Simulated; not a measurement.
# Charge state +3 of Si_i (6-fold void) in SiO2 (P3_221)

Wanted: the geometry of Si_i (6-fold void) at charge +3 in SiO2 (P3_221), and the states that it brings. We take a cell of 72 host atoms with 1 Si put in.

Calculated with an electronic-structure code; plane-wave PAW DFT, PBEsol, HSE06 and PBE0; relaxation and single points of a defect supercell at fixed charge in a uniform background.

### 1. Starting point

The cell holds 73 atoms: 25 Si and 48 O. Cell: a = 9.896 Å, b = 9.896 Å, c = 10.882 Å, α = 90.0°, β = 90.0°, γ = 120.0°. It derives from SiO2 (space group P3_221). Nearest the centre at fractional (0.463, 0.174, 0.405): Si73 at 0.00 Å, O9 at 2.18 Å, Si3 at 2.19 Å, O17 at 2.19 Å, O40 at 2.19 Å, O23 at 2.19 Å, O7 at 2.37 Å, O43 at 2.63 Å. The cell carries charge +3.

Coordinates:

```xyz
73
Lattice="9.8965 0.0000 0.0000 -4.9482 8.5706 0.0000 0.0000 0.0000 10.8825" Properties=species:S:1:pos:R:3 pbc="T T T"
Si   -1.1635    2.0152    1.8137
Si    1.3106    2.2701    0.0000
Si    2.3270    0.0000    3.6275
O    -1.0939    3.1405    2.9817
O     0.7926    3.6624    4.7954
O     0.3013    1.7677    1.1679
O     1.3802    1.1448    4.2733
O     2.7754    2.5176    0.6458
O     3.2668    0.6229    2.4595
Si   -1.1635    2.0152    7.2550
Si    1.3106    2.2701    5.4412
Si    2.3270    0.0000    9.0687
O    -1.0939    3.1405    8.4229
O     0.7926    3.6624   10.2367
O     0.3013    1.7677    6.6092
O     1.3802    1.1448    9.7145
O     2.7754    2.5176    6.0870
O     3.2668    0.6229    7.9008
Si   -3.6376    6.3005    1.8137
Si   -1.1635    6.5554    0.0000
Si   -0.1471    4.2853    3.6275
O    -3.5680    7.4258    2.9817
O    -1.6815    7.9477    4.7954
O    -2.1728    6.0530    1.1679
O    -1.0939    5.4301    4.2733
O     0.3013    6.8029    0.6458
O     0.7926    4.9082    2.4595
Si   -3.6376    6.3005    7.2550
Si   -1.1635    6.5554    5.4412
Si   -0.1471    4.2853    9.0687
O    -3.5680    7.4258    8.4229
O    -1.6815    7.9477   10.2367
O    -2.1728    6.0530    6.6092
O    -1.0939    5.4301    9.7145
O     0.3013    6.8029    6.0870
O     0.7926    4.9082    7.9008
Si    3.7848    2.0152    1.8137
Si    6.2589    2.2701    0.0000
Si    7.2752    0.0000    3.6275
O     3.8543    3.1405    2.9817
O     5.7409    3.6624    4.7954
O     5.2495    1.7677    1.1679
O     6.3284    1.1448    4.2733
O     7.7236    2.5176    0.6458
O     8.2150    0.6229    2.4595
Si    3.7848    2.0152    7.2550
Si    6.2589    2.2701    5.4412
Si    7.2752    0.0000    9.0687
O     3.8543    3.1405    8.4229
O     5.7409    3.6624   10.2367
O     5.2495    1.7677    6.6092
O     6.3284    1.1448    9.7145
O     7.7236    2.5176    6.0870
O     8.2150    0.6229    7.9008
Si    1.3106    6.3005    1.8137
Si    3.7848    6.5554    0.0000
Si    4.8011    4.2853    3.6275
O     1.3802    7.4258    2.9817
O     3.2668    7.9477    4.7954
O     2.7754    6.0530    1.1679
O     3.8543    5.4301    4.2733
O     5.2495    6.8029    0.6458
O     5.7409    4.9082    2.4595
Si    1.3106    6.3005    7.2550
Si    3.7848    6.5554    5.4412
Si    4.8011    4.2853    9.0687
O     1.3802    7.4258    8.4229
O     3.2668    7.9477   10.2367
O     2.7754    6.0530    6.6092
O     3.8543    5.4301    9.7145
O     5.2495    6.8029    6.0870
O     5.7409    4.9082    7.9008
Si    3.7237    1.4855    4.4089
```

Known beforehand: the electronic dielectric constant, (2.49, 2.49, 2.52), and the static one, (4.63, 4.63, 4.85), from a response run on this crystal (DFPT, PBEsol) at that run's own cell.

The cell's shortest repeat is 9.9 Å.

The run is spin-polarised, with the moment locked to 1 μB.

### 2. Geometry, PBEsol

Each atom starts 0.05 Å or so off its site in a random direction. Forces are taken at one point at (¼, ¼, ¼). The cell holds 3 electrons fewer than the neutral one, with a uniform background that keeps it neutral on the whole. The electron count is odd, so at least one spin is unpaired; this run locks the moment at 1 μB.

A first try with fixed occupations did not converge (124 cycles in all, 94 s). This run has a Fermi–Dirac width of 0.01 eV.

qp3_M1.relax_smeared/input.yaml

```yaml
crystal:
  lattice:
    - [4.94823701, 0.0, 0.0]
    - [-2.4741185, 4.28529895, 0.0]
    - [0.0, 0.0, 5.44124108]
  atoms:
    - { symbol: Si, position: [0.0, 0.470263, 0.333333] }
    - { symbol: Si, position: [0.529737, 0.529737, 0.0] }
    - { symbol: Si, position: [0.470263, 0.0, 0.666667] }
    - { symbol: O, position: [0.145358, 0.732865, 0.547981] }
    - { symbol: O, position: [0.587508, 0.854642, 0.881314] }
    - { symbol: O, position: [0.267135, 0.412492, 0.214648] }
    - { symbol: O, position: [0.412492, 0.267135, 0.785352] }
    - { symbol: O, position: [0.854642, 0.587508, 0.118686] }
    - { symbol: O, position: [0.732865, 0.145358, 0.452019] }
  supercell: [2, 2, 2]
  defects:
    - { interstitial: { symbol: Si, position: [0.462931, 0.173328, 0.405135] } }
total_charge: 3
basis:
  ecutwfc: 420
  xc_grid: 2
hamiltonian:
  xc: pbesol
  pseudopotentials: { kind: paw, paw: { folder: soft_1 }, xc_functional: pbe }
kpoints:
  mp_grid: { grid: [1, 1, 1], shift: [0.25, 0.25, 0.25] }
magnetization:
  spin_polarized: true
  initial_magnetization: 1
  spin_locking: { lock_magnetization: hard }
scf:
  occupations: { method: fermi_dirac, width: 0.01 }
  max_iter: 100
output:
  forces: true
  charged_corrections:
    epsilon: [2.49, 2.49, 2.52]
    static_epsilon: [4.63, 4.63, 4.85]
    defect_position: [0.463281, 0.173531, 0.405135]
relax:
  f_tol: 0.02
  max_steps: 60
  random_displacement: { amplitude: 0.05, seed: 8658 }
checkpoint:
  write: "../qp3_M1.relax_smeared.run"
  compress: false
  write_wavefunctions: true
  write_every: 100000
```

Command:

```console
> dft run input.yaml --threads 8 --pin off --max-ram 18841MiB --backend cpu --events-out ev --progress --plain --runs-dir out
```

Numbers of over 12 decimals in the logs are rounded to 6 here.

The log of the run:

```text
[... repeated set-up lines and file paths are left out, and long positions are rounded to six places ...]
Engine: dft, aarch64-unknown-linux-gnu
Pseudopotentials: kind: paw
Pseudopotential: Si, paw, valence charge 4, recommended cutoff 420 eV (normal), soft_1/Si.paw
Pseudopotential: O, paw, valence charge 6, recommended cutoff 420 eV (normal), soft_1/O.paw
Functional definition: PBEsol
  exchange = pbesol_x
  correlation = pbesol_c
Crystal: 73 atoms, lattice volume = 923.038 Å³
Basis set: ecut = 420 eV, 18049 PW (Γ), exchange–correlation on 144×144×150 points (8 copies of the dense FFT grid, shifted against one another)
Bands: 266, of which v1, the nominal top of the filled ones, is band 193 counted from 1 (192 counted from 0)
Symmetry: 1 space group operations
k-points: 1
Non-local potential: Si, projectors of the file, l = 0: 2, l = 1: 2, l = 2: 1
Non-local potential: O, projectors of the file, l = 0: 2, l = 1: 2, l = 2: 1
PAW form: soft (Blöchl's): semilocal exchange-correlation on the pseudo side does not see the compensation charge
PAW frozen core: Si, regenerated for the run's functional, and the local potential with it (the file was generated under x = pbe(κ = 0.804, μ = 0.219515), c = pbe(β = 0.066725))
PAW frozen core: O, regenerated for the run's functional, and the local potential with it (the file was generated under x = pbe(κ = 0.804, μ = 0.219515), c = pbe(β = 0.066725))
PAW one-centre angular grid: Si, 110 points (default); XC on 64 Gauss nodes
PAW one-centre angular grid: O, 110 points (default); XC on 64 Gauss nodes
Initial density: superposition of atomic densities (chi_scale 0.1, normalization cell, long waves kept (reshape's long-wave potential 0.31 eV rms))
Starting moments: Σ|m| = 1 μB on 73 of 73 sites
Initial wavefunctions: pseudopotential atomic-orbital guess
Functional: x = pbesol(κ = 0.804, μ = 0.123457), c = pbesol(β = 0.046)
SCF iter   1: F=—  HF=-42590.042824 eV  |F-HF|=—  |Δ(HF+E_count)|=         —  Δρ=6.83e-2 (↑6.75e-2 ↓6.83e-2)  dr2=1.58e2  dr2_m=1.23e-1  M=1.000 μB ∫|m|=1.040 μB  β_m=0.30  ethr=3.10e-3  ⟨swp⟩=6.0  Hψ=2380  notcnv=0  defer=110
preconditioner: auto → Resta (q_TF=auto, 2.358 Å⁻¹)  ε∞=2.8  [insulator: Δε(μ)=1.380 eV  Ē_g=17.645 eV  σ=0.010 eV  W_gap=1.00  n_scr=212 (ndim 8)  ℏωp=24.0 eV  f_vac=0.005  D(μ)=0.00/eV (n_scr^D=0)  ε∞_Penn≈2.8]
spin=Collinear: Resta preconditioning applied to the charge; magnetization (m = ρ↑ − ρ↓) channel mixes plain (no charge-response kernel on spin).
SCF iter   2: F=—  HF=-42553.142879 eV  |F-HF|=—  |Δ(HF+E_count)|=    3.69e1  Δρ=3.20e-2 (↑3.00e-2 ↓3.20e-2)  dr2=3.29e1  dr2_m=3.65e-1  M=1.000 μB ∫|m|=1.049 μB  β_m=0.40  ethr=3.10e-3  ⟨swp⟩=3.0  Hψ=1012  notcnv=0  defer=139
SCF iter   3: F=—  HF=-42546.583009 eV  |F-HF|=—  |Δ(HF+E_count)|=    6.56e0  Δρ=1.95e-2 (↑1.46e-2 ↓1.95e-2)  dr2=7.27e0  dr2_m=2.18e-1  M=1.000 μB ∫|m|=1.109 μB  β_m=0.43  ethr=3.10e-3  ⟨swp⟩=3.0  Hψ=972  notcnv=0  defer=138
SCF iter   4: F=—  HF=-42545.512989 eV  |F-HF|=—  |Δ(HF+E_count)|=    1.07e0  Δρ=1.08e-2 (↑8.38e-3 ↓1.08e-2)  dr2=2.59e0  dr2_m=8.78e-2  M=1.000 μB ∫|m|=1.096 μB  β_m=0.54  ethr=1.89e-3  ⟨swp⟩=3.0  Hψ=706  notcnv=0  defer=138
SCF iter   5: F=—  HF=-42545.556941 eV  |F-HF|=—  |Δ(HF+E_count)|=   4.40e-2  Δρ=9.76e-3 (↑4.36e-3 ↓9.76e-3)  dr2=1.88e0  dr2_m=1.31e-1  M=1.000 μB ∫|m|=1.130 μB  β_m=0.50  ethr=6.72e-4  ⟨swp⟩=3.5  Hψ=774  notcnv=0  defer=138
SCF iter   6: F=—  HF=-42545.719208 eV  |F-HF|=—  |Δ(HF+E_count)|=   1.62e-1  Δρ=1.40e-2 (↑1.79e-3 ↓1.40e-2)  dr2=3.13e0  dr2_m=3.60e-1  M=1.000 μB ∫|m|=1.162 μB  β_m=0.46  ethr=4.88e-4  ⟨swp⟩=3.5  Hψ=639  notcnv=0  defer=138
SCF iter   7: F=—  HF=-42545.490314 eV  |F-HF|=—  |Δ(HF+E_count)|=   2.29e-1  Δρ=7.71e-3 (↑8.69e-4 ↓7.71e-3)  dr2=1.06e0  dr2_m=1.22e-1  M=1.000 μB ∫|m|=1.128 μB  β_m=0.45  ethr=4.88e-4  ⟨swp⟩=2.5  Hψ=430  notcnv=0  defer=138
SCF iter   8: F=—  HF=-42545.461739 eV  |F-HF|=—  |Δ(HF+E_count)|=   2.86e-2  Δρ=4.30e-3 (↑8.36e-4 ↓4.30e-3)  dr2=3.46e-1  dr2_m=3.43e-2  M=1.000 μB ∫|m|=1.102 μB  β_m=0.40  ethr=2.74e-4  ⟨swp⟩=1.0  Hψ=612  notcnv=0  defer=138
SCF iter   9: F=—  HF=-42545.460973 eV  |F-HF|=—  |Δ(HF+E_count)|=   7.66e-4  Δρ=6.92e-3 (↑6.20e-4 ↓6.92e-3)  dr2=8.28e-1  dr2_m=1.03e-1  M=1.000 μB ∫|m|=1.118 μB  β_m=0.69  ethr=8.98e-5  ⟨swp⟩=3.0  Hψ=400  notcnv=0  defer=138  recentre
SCF iter  10: F=—  HF=-42545.456862 eV  |F-HF|=—  |Δ(HF+E_count)|=   4.11e-3  Δρ=1.85e-3 (↑7.67e-4 ↓1.85e-3)  dr2=6.82e-2  dr2_m=4.20e-3  M=1.000 μB ∫|m|=1.093 μB  β_m=0.56  ethr=8.98e-5  ⟨swp⟩=3.0  Hψ=418  notcnv=0  defer=138
SCF iter  11: F=—  HF=-42545.454545 eV  |F-HF|=—  |Δ(HF+E_count)|=   2.32e-3  Δρ=1.38e-3 (↑2.91e-4 ↓1.38e-3)  dr2=3.39e-2  dr2_m=4.01e-3  M=1.000 μB ∫|m|=1.094 μB  β_m=0.63  ethr=1.77e-5  ⟨swp⟩=3.0  Hψ=704  notcnv=0  defer=138
SCF iter  12: F=—  HF=-42545.454730 eV  |F-HF|=—  |Δ(HF+E_count)|=   1.85e-4  Δρ=8.79e-4 (↑1.52e-4 ↓8.79e-4)  dr2=1.24e-2  dr2_m=1.59e-3  M=1.000 μB ∫|m|=1.095 μB  β_m=0.59  ethr=8.81e-6  ⟨swp⟩=3.0  Hψ=400  notcnv=0  defer=138
SCF iter  13: F=—  HF=-42545.454849 eV  |F-HF|=—  |Δ(HF+E_count)|=   1.19e-4  Δρ=2.54e-4 (↑8.78e-5 ↓2.54e-4)  dr2=1.09e-3  dr2_m=1.23e-4  M=1.000 μB ∫|m|=1.094 μB  β_m=0.60  ethr=3.22e-6  ⟨swp⟩=1.0  Hψ=394  notcnv=0  defer=138
SCF iter  14: F=—  HF=-42545.454127 eV  |F-HF|=—  |Δ(HF+E_count)|=   7.23e-4  Δρ=3.48e-4 (↑4.65e-5 ↓3.48e-4)  dr2=1.96e-3  dr2_m=2.50e-4  M=1.000 μB ∫|m|=1.095 μB  β_m=0.60  ethr=2.84e-7  ⟨swp⟩=2.0  Hψ=768  notcnv=0  defer=138
SCF iter  15: F=—  HF=-42545.454111 eV  |F-HF|=—  |Δ(HF+E_count)|=   1.61e-5  Δρ=9.80e-5 (↑2.29e-5 ↓9.80e-5)  dr2=1.71e-4  dr2_m=1.79e-5  M=1.000 μB ∫|m|=1.095 μB  β_m=0.55  ethr=2.84e-7  ⟨swp⟩=1.5  Hψ=395  notcnv=0  defer=138
SCF iter  16: F=—  HF=-42545.454134 eV  |F-HF|=—  |Δ(HF+E_count)|=   2.36e-5  Δρ=1.61e-4 (↑1.84e-5 ↓1.61e-4)  dr2=4.20e-4  dr2_m=5.00e-5  M=1.000 μB ∫|m|=1.095 μB  β_m=0.37  ethr=4.43e-8  ⟨swp⟩=2.0  Hψ=690  notcnv=0  defer=138  recentre
SCF iter  17: F=—  HF=-42545.454127 eV  |F-HF|=—  |Δ(HF+E_count)|=   7.18e-6  Δρ=1.01e-4 (↑1.07e-5 ↓1.01e-4)  dr2=1.68e-4  dr2_m=2.04e-5  M=1.000 μB ∫|m|=1.095 μB  β_m=0.26  ethr=4.43e-8  ⟨swp⟩=1.5  Hψ=399  notcnv=0  defer=138
SCF iter  18: F=—  HF=-42545.454124 eV  |F-HF|=—  |Δ(HF+E_count)|=   3.02e-6  Δρ=4.82e-5 (↑7.43e-6 ↓4.82e-5)  dr2=3.78e-5  dr2_m=4.65e-6  M=1.000 μB ∫|m|=1.095 μB  β_m=0.39  ethr=4.36e-8  ⟨swp⟩=1.0  Hψ=394  notcnv=0  defer=138
SCF iter  19: F=—  HF=-42545.454125 eV  |F-HF|=—  |Δ(HF+E_count)|=   5.45e-7  Δρ=2.02e-5 (↑3.82e-6 ↓2.02e-5)  dr2=6.30e-6  dr2_m=7.91e-7  M=1.000 μB ∫|m|=1.095 μB  β_m=0.30  ethr=2.60e-9  ⟨swp⟩=2.0  Hψ=1181  notcnv=0
[...]
relax step  16: F+E_penalty+E_count = -42551.72981370 eV  Δ(F+E_penalty+E_count) = -5.404e-4 eV  max|allowed force component| = 4.702e-2 eV/Å  Δτ_max = 0.0088 Å  (5 SCF iters, dr2 threshold 1.98e-6 eV, accepted)
relax step  17: F+E_penalty+E_count = -42551.72975633 eV  Δ(F+E_penalty+E_count) = +5.737e-5 eV  max|allowed force component| = 4.366e-2 eV/Å  Δτ_max = 0.0341 Å  (7 SCF iters, dr2 threshold 5.20e-7 eV, rejected (line search))
relax step  18: F+E_penalty+E_count = -42551.72981392 eV  Δ(F+E_penalty+E_count) = -2.168e-7 eV  max|allowed force component| = 4.691e-2 eV/Å  Δτ_max = 0.0000 Å  (8 SCF iters, accepted)
relax step  19: F+E_penalty+E_count = -42551.72973982 eV  Δ(F+E_penalty+E_count) = +7.409e-5 eV  max|allowed force component| = 4.399e-2 eV/Å  Δτ_max = 0.0350 Å  (7 SCF iters, dr2 threshold 5.18e-7 eV, rejected (line search))
relax step  20: F+E_penalty+E_count = -42551.73037517 eV  Δ(F+E_penalty+E_count) = -5.613e-4 eV  max|allowed force component| = 2.244e-2 eV/Å  Δτ_max = 0.0162 Å  (8 SCF iters, accepted)
SCF iter   1: F=—  HF=-42551.732586 eV  |F-HF|=—  |Δ(HF+E_count)|=         —  Δρ=3.55e-4 (↑3.50e-4 ↓3.55e-4)  dr2=3.64e-3  dr2_m=5.78e-5  M=1.000 μB ∫|m|=1.046 μB  β_m=0.30  ethr=9.07e-6  ⟨swp⟩=6.5  Hψ=1679  notcnv=0  defer=138
SCF iter   2: F=—  HF=-42551.731916 eV  |F-HF|=—  |Δ(HF+E_count)|=   6.70e-4  Δρ=2.38e-4 (↑2.35e-4 ↓2.38e-4)  dr2=1.58e-3  dr2_m=2.81e-5  M=1.000 μB ∫|m|=1.046 μB  β_m=0.56  ethr=9.44e-7  ⟨swp⟩=1.0  Hψ=612  notcnv=0  defer=138
SCF iter   3: F=—  HF=-42551.731463 eV  |F-HF|=—  |Δ(HF+E_count)|=   4.53e-4  Δρ=6.45e-5 (↑6.11e-5 ↓6.45e-5)  dr2=1.19e-4  dr2_m=1.45e-6  M=1.000 μB ∫|m|=1.046 μB  β_m=0.56  ethr=4.10e-7  ⟨swp⟩=2.0  Hψ=782  notcnv=0  defer=138
SCF iter   4: F=—  HF=-42551.731451 eV  |F-HF|=—  |Δ(HF+E_count)|=   1.16e-5  Δρ=2.00e-5 (↑1.97e-5 ↓2.00e-5)  dr2=9.05e-6  dr2_m=1.55e-7  M=1.000 μB ∫|m|=1.046 μB  β_m=0.69  ethr=3.10e-8  ⟨swp⟩=2.0  Hψ=757  notcnv=0  defer=138
SCF iter   5: F=—  HF=-42551.730452 eV  |F-HF|=—  |Δ(HF+E_count)|=   1.00e-3  Δρ=6.91e-6 (↑6.91e-6 ↓6.66e-6)  dr2=1.37e-6  dr2_m=2.56e-8  M=1.000 μB ∫|m|=1.046 μB  β_m=0.68  ethr=2.35e-9  ⟨swp⟩=2.0  Hψ=776  notcnv=0  defer=138
SCF iter   6: F=—  HF=-42551.730452 eV  |F-HF|=—  |Δ(HF+E_count)|=   2.94e-7  Δρ=2.50e-6 (↑2.50e-6 ↓2.27e-6)  dr2=1.67e-7  dr2_m=3.37e-9  M=1.000 μB ∫|m|=1.046 μB  β_m=0.77  ethr=3.56e-10  ⟨swp⟩=2.0  Hψ=737  notcnv=0  defer=138
SCF iter   7: F=-42551.730452 eV  HF=-42551.730452 eV  |F-HF|=1.86e-9  |Δ(HF+E_count)|=   9.38e-8  Δρ=8.89e-7 (↑8.56e-7 ↓8.89e-7)  dr2=2.41e-8  dr2_m=1.46e-10  M=1.000 μB ∫|m|=1.046 μB  ethr=2.60e-11  ⟨swp⟩=4.0  Hψ=1564  notcnv=0
SCF 21 converged in 7 iterations: F = -42551.730452 eV  dr2 = 2.41e-8
relax step  21: F+E_penalty+E_count = -42551.73045231 eV  Δ(F+E_penalty+E_count) = -7.714e-5 eV  max|allowed force component| = 1.450e-2 eV/Å  Δτ_max = 0.0155 Å  (7 SCF iters, accepted)
NSCF: frozen V_eff on 1 k-points
the band table was solved once a step of the walk had ended and its energy, with any forces and stress, was formed, with the checks that follow a solve (2529 applications of the Hamiltonian). They found nothing against the state; [...]
SCF converged after 7 iterations
Stability checked in part: among states of this total moment the steps that led to this state did not find it unstable. No probe was made; neither looks for a lower state of another moment (fixed_total_moment; see scf.lower_state_search)
Magnetization: 1.0000 μB (193.0000 up, 192.0000 down)
Absolute magnetization: 1.0461 μB (∫|ρ↑−ρ↓|, with the PAW one-centre terms)
Spin contamination: 0.0019 ħ² per cell (⟨S²⟩ above its minimum at these occupations)
Per-site moments (μB) at R_I (Å): [(3.027502616016984e-5, 0.665653), (5.014740372911265e-5, 0.664049), (-0.000282994, 0.642170), [... 70 left out ...]
Free energy (F): -42551.730452 eV
Harris-Foulkes:  -42551.730452 eV  (|F-HF|=1.86e-9)
Internal energy: -42551.730452 eV  (E = F + TS)
E sigma→0 (E₀):  -42551.730452 eV
Fermi energy:    4.712689 (↑ 6.096161, ↓ 3.980997) eV
--- Per-component energies (eV) ---
  E_band       = -1684.329696
  E_kinetic    = 9289.843453
  E_local      = -23432.652562  (includes V_loc(G=0)·N_el)
  E_nonlocal   = 3071.330017
  E_hartree    = 8556.268549
  E_xc         = -4788.003147
  E_vxc        = -5545.565135  (∫ρ·V_xc dr)
  E_paw        = -20026.051755  (= ΣΔE_a)
  E_vpaw       = -2179.861327  (= ΣTr[D̂ρ^β])
  E_aug_tail   = 0.039758  (compensation charges beyond the density's cutoff)
  E_ewald      = -15224.987602
  E_core_change = 2.482837  (= ΣΔE_core)
  E_smearing   = -0.000000  (= −TS)
  E_closure    = -0.000000  (closes the sum)
  E_deformation_potential = 35.819669  (in the stress; not in F)
  Σ components = -42551.730452   (vs F -42551.730452, Δ=0.00e0)
--- Forces (eV/Å), atoms counted from 1 ---
  atom   1  Si     0.00508407     0.00131123     0.00429730
  atom   2  Si     0.00320339     0.00995372    -0.00233862
  atom   3  Si    -0.01144882    -0.00577544     0.01288835
  [... 3 atoms left out ...]
  atom   7  O      0.00915473     0.00180283    -0.01010538
  [... 1 atom left out ...]
  atom   9  O     -0.00696500    -0.00749191    -0.00345595
  [... 7 atoms left out ...]
  atom  17  O     -0.00175912     0.00397398     0.00478833
  [... 5 atoms left out ...]
  atom  23  O     -0.00793538     0.01045867    -0.01068560
  [... 13 atoms left out ...]
  atom  37  Si    -0.00458140     0.01233745    -0.00324156
  [... 2 atoms left out ...]
  atom  40  O     -0.00164615    -0.00596738     0.00772221
  [... 2 atoms left out ...]
  atom  43  O      0.00188892     0.00065196    -0.00635349
  [... 7 atoms left out ...]
  atom  51  O      0.00102456    -0.00487017     0.00362869
  [... 21 atoms left out ...]
  atom  73  Si    -0.00684092    -0.00246287     0.01116541
  max |Σ_I F_I| component: 1.43e-5 eV/Å
--- Charged-cell corrections in eV (Makov–Payne, q = +3.000 e, ε = [4.630, 4.630, 4.850]) ---
  F (periodic)     = -42551.730452  (uncorrected; the corrections below are reported, never added to it)
  E_corr1          = +4.019862  (monopole, q²α_M/2ε̄L, of the cell on which ε is isotropic)
  F Makov-Payne    = -42547.710590  (F + E_corr1; no measured alignment; for a localised charge, not one spread in a band: unchecked)
  no potential alignment in this run, which stands beside a crystal: run the host's input off dft write-host-input, and read the two finished runs by dft place-levels (neither reads a slab, a wire or a sheet, whose cell leaves a vacuum)
--- Band table (eV) ---
  k-point 0 ↑: bands = ["-18.5407", "-17.6767", "-17.2375", "-16.6688", [... 258 left out ...] "14.0726", "14.0984", "14.1466", "14.2139"]
  k-point 0 ↓: bands = ["-18.4641", "-17.5888", "-17.1659", "-16.6280", [... 258 left out ...] "14.0810", "14.1155", "14.1613", "14.2269"]
--- Relaxed structure (21 steps of the walk, 18 accepted, 0 SCFs on fresh bases) ---
  F+E_penalty+E_count = -42551.73045231 eV   max|allowed force component| = 1.450e-2 eV/Å
  atoms:
    - { symbol: Si, position: [-0.008055, 0.245722, 0.165854] }
    - { symbol: Si, position: [0.254840, 0.270737, 0.005618] }
    - { symbol: Si, position: [0.216680, -0.010400, 0.333006] }
    [... 3 atoms left out ...]
    - { symbol: O, position: [0.197227, 0.124428, 0.393875] }
    [... 1 atom left out ...]
    - { symbol: O, position: [0.393285, 0.081635, 0.251838] }
    [... 7 atoms left out ...]
    - { symbol: O, position: [0.427434, 0.285407, 0.550840] }
    [... 5 atoms left out ...]
    - { symbol: O, position: [0.320516, 0.940053, 0.433189] }
    [... 13 atoms left out ...]
    - { symbol: Si, position: [0.508131, 0.245975, 0.160330] }
    [... 2 atoms left out ...]
    - { symbol: O, position: [0.589866, 0.341848, 0.290223] }
    [... 2 atoms left out ...]
    - { symbol: O, position: [0.671715, 0.119955, 0.399524] }
    [... 7 atoms left out ...]
    - { symbol: O, position: [0.638481, 0.216555, 0.612213] }
    [... 21 atoms left out ...]
    - { symbol: Si, position: [0.500139, 0.126424, 0.394937] }
```

Wall time 4.5 min (8 threads of Arm Neoverse V2, shared host); peak memory 2.7 GiB; 34 min of CPU time.

[end of part 1 of 4]

[Logs are printed without paths, hosts, clocks, repeated set-up lines and the standing remarks that a program may print on its own settings, such as how far it seeks lower states.]

[Hosts, paths, dates, database ids (printed as entryN), source tags and the programs' standing remarks are cut or masked in the printed files.]

[A defect's name tells the site on which it was built; relaxed atoms can leave that site.]

[For some hosts the program warned that the k-mesh of the response run may be too coarse for force constants and the static dielectric constant; such warnings are not shown here.]
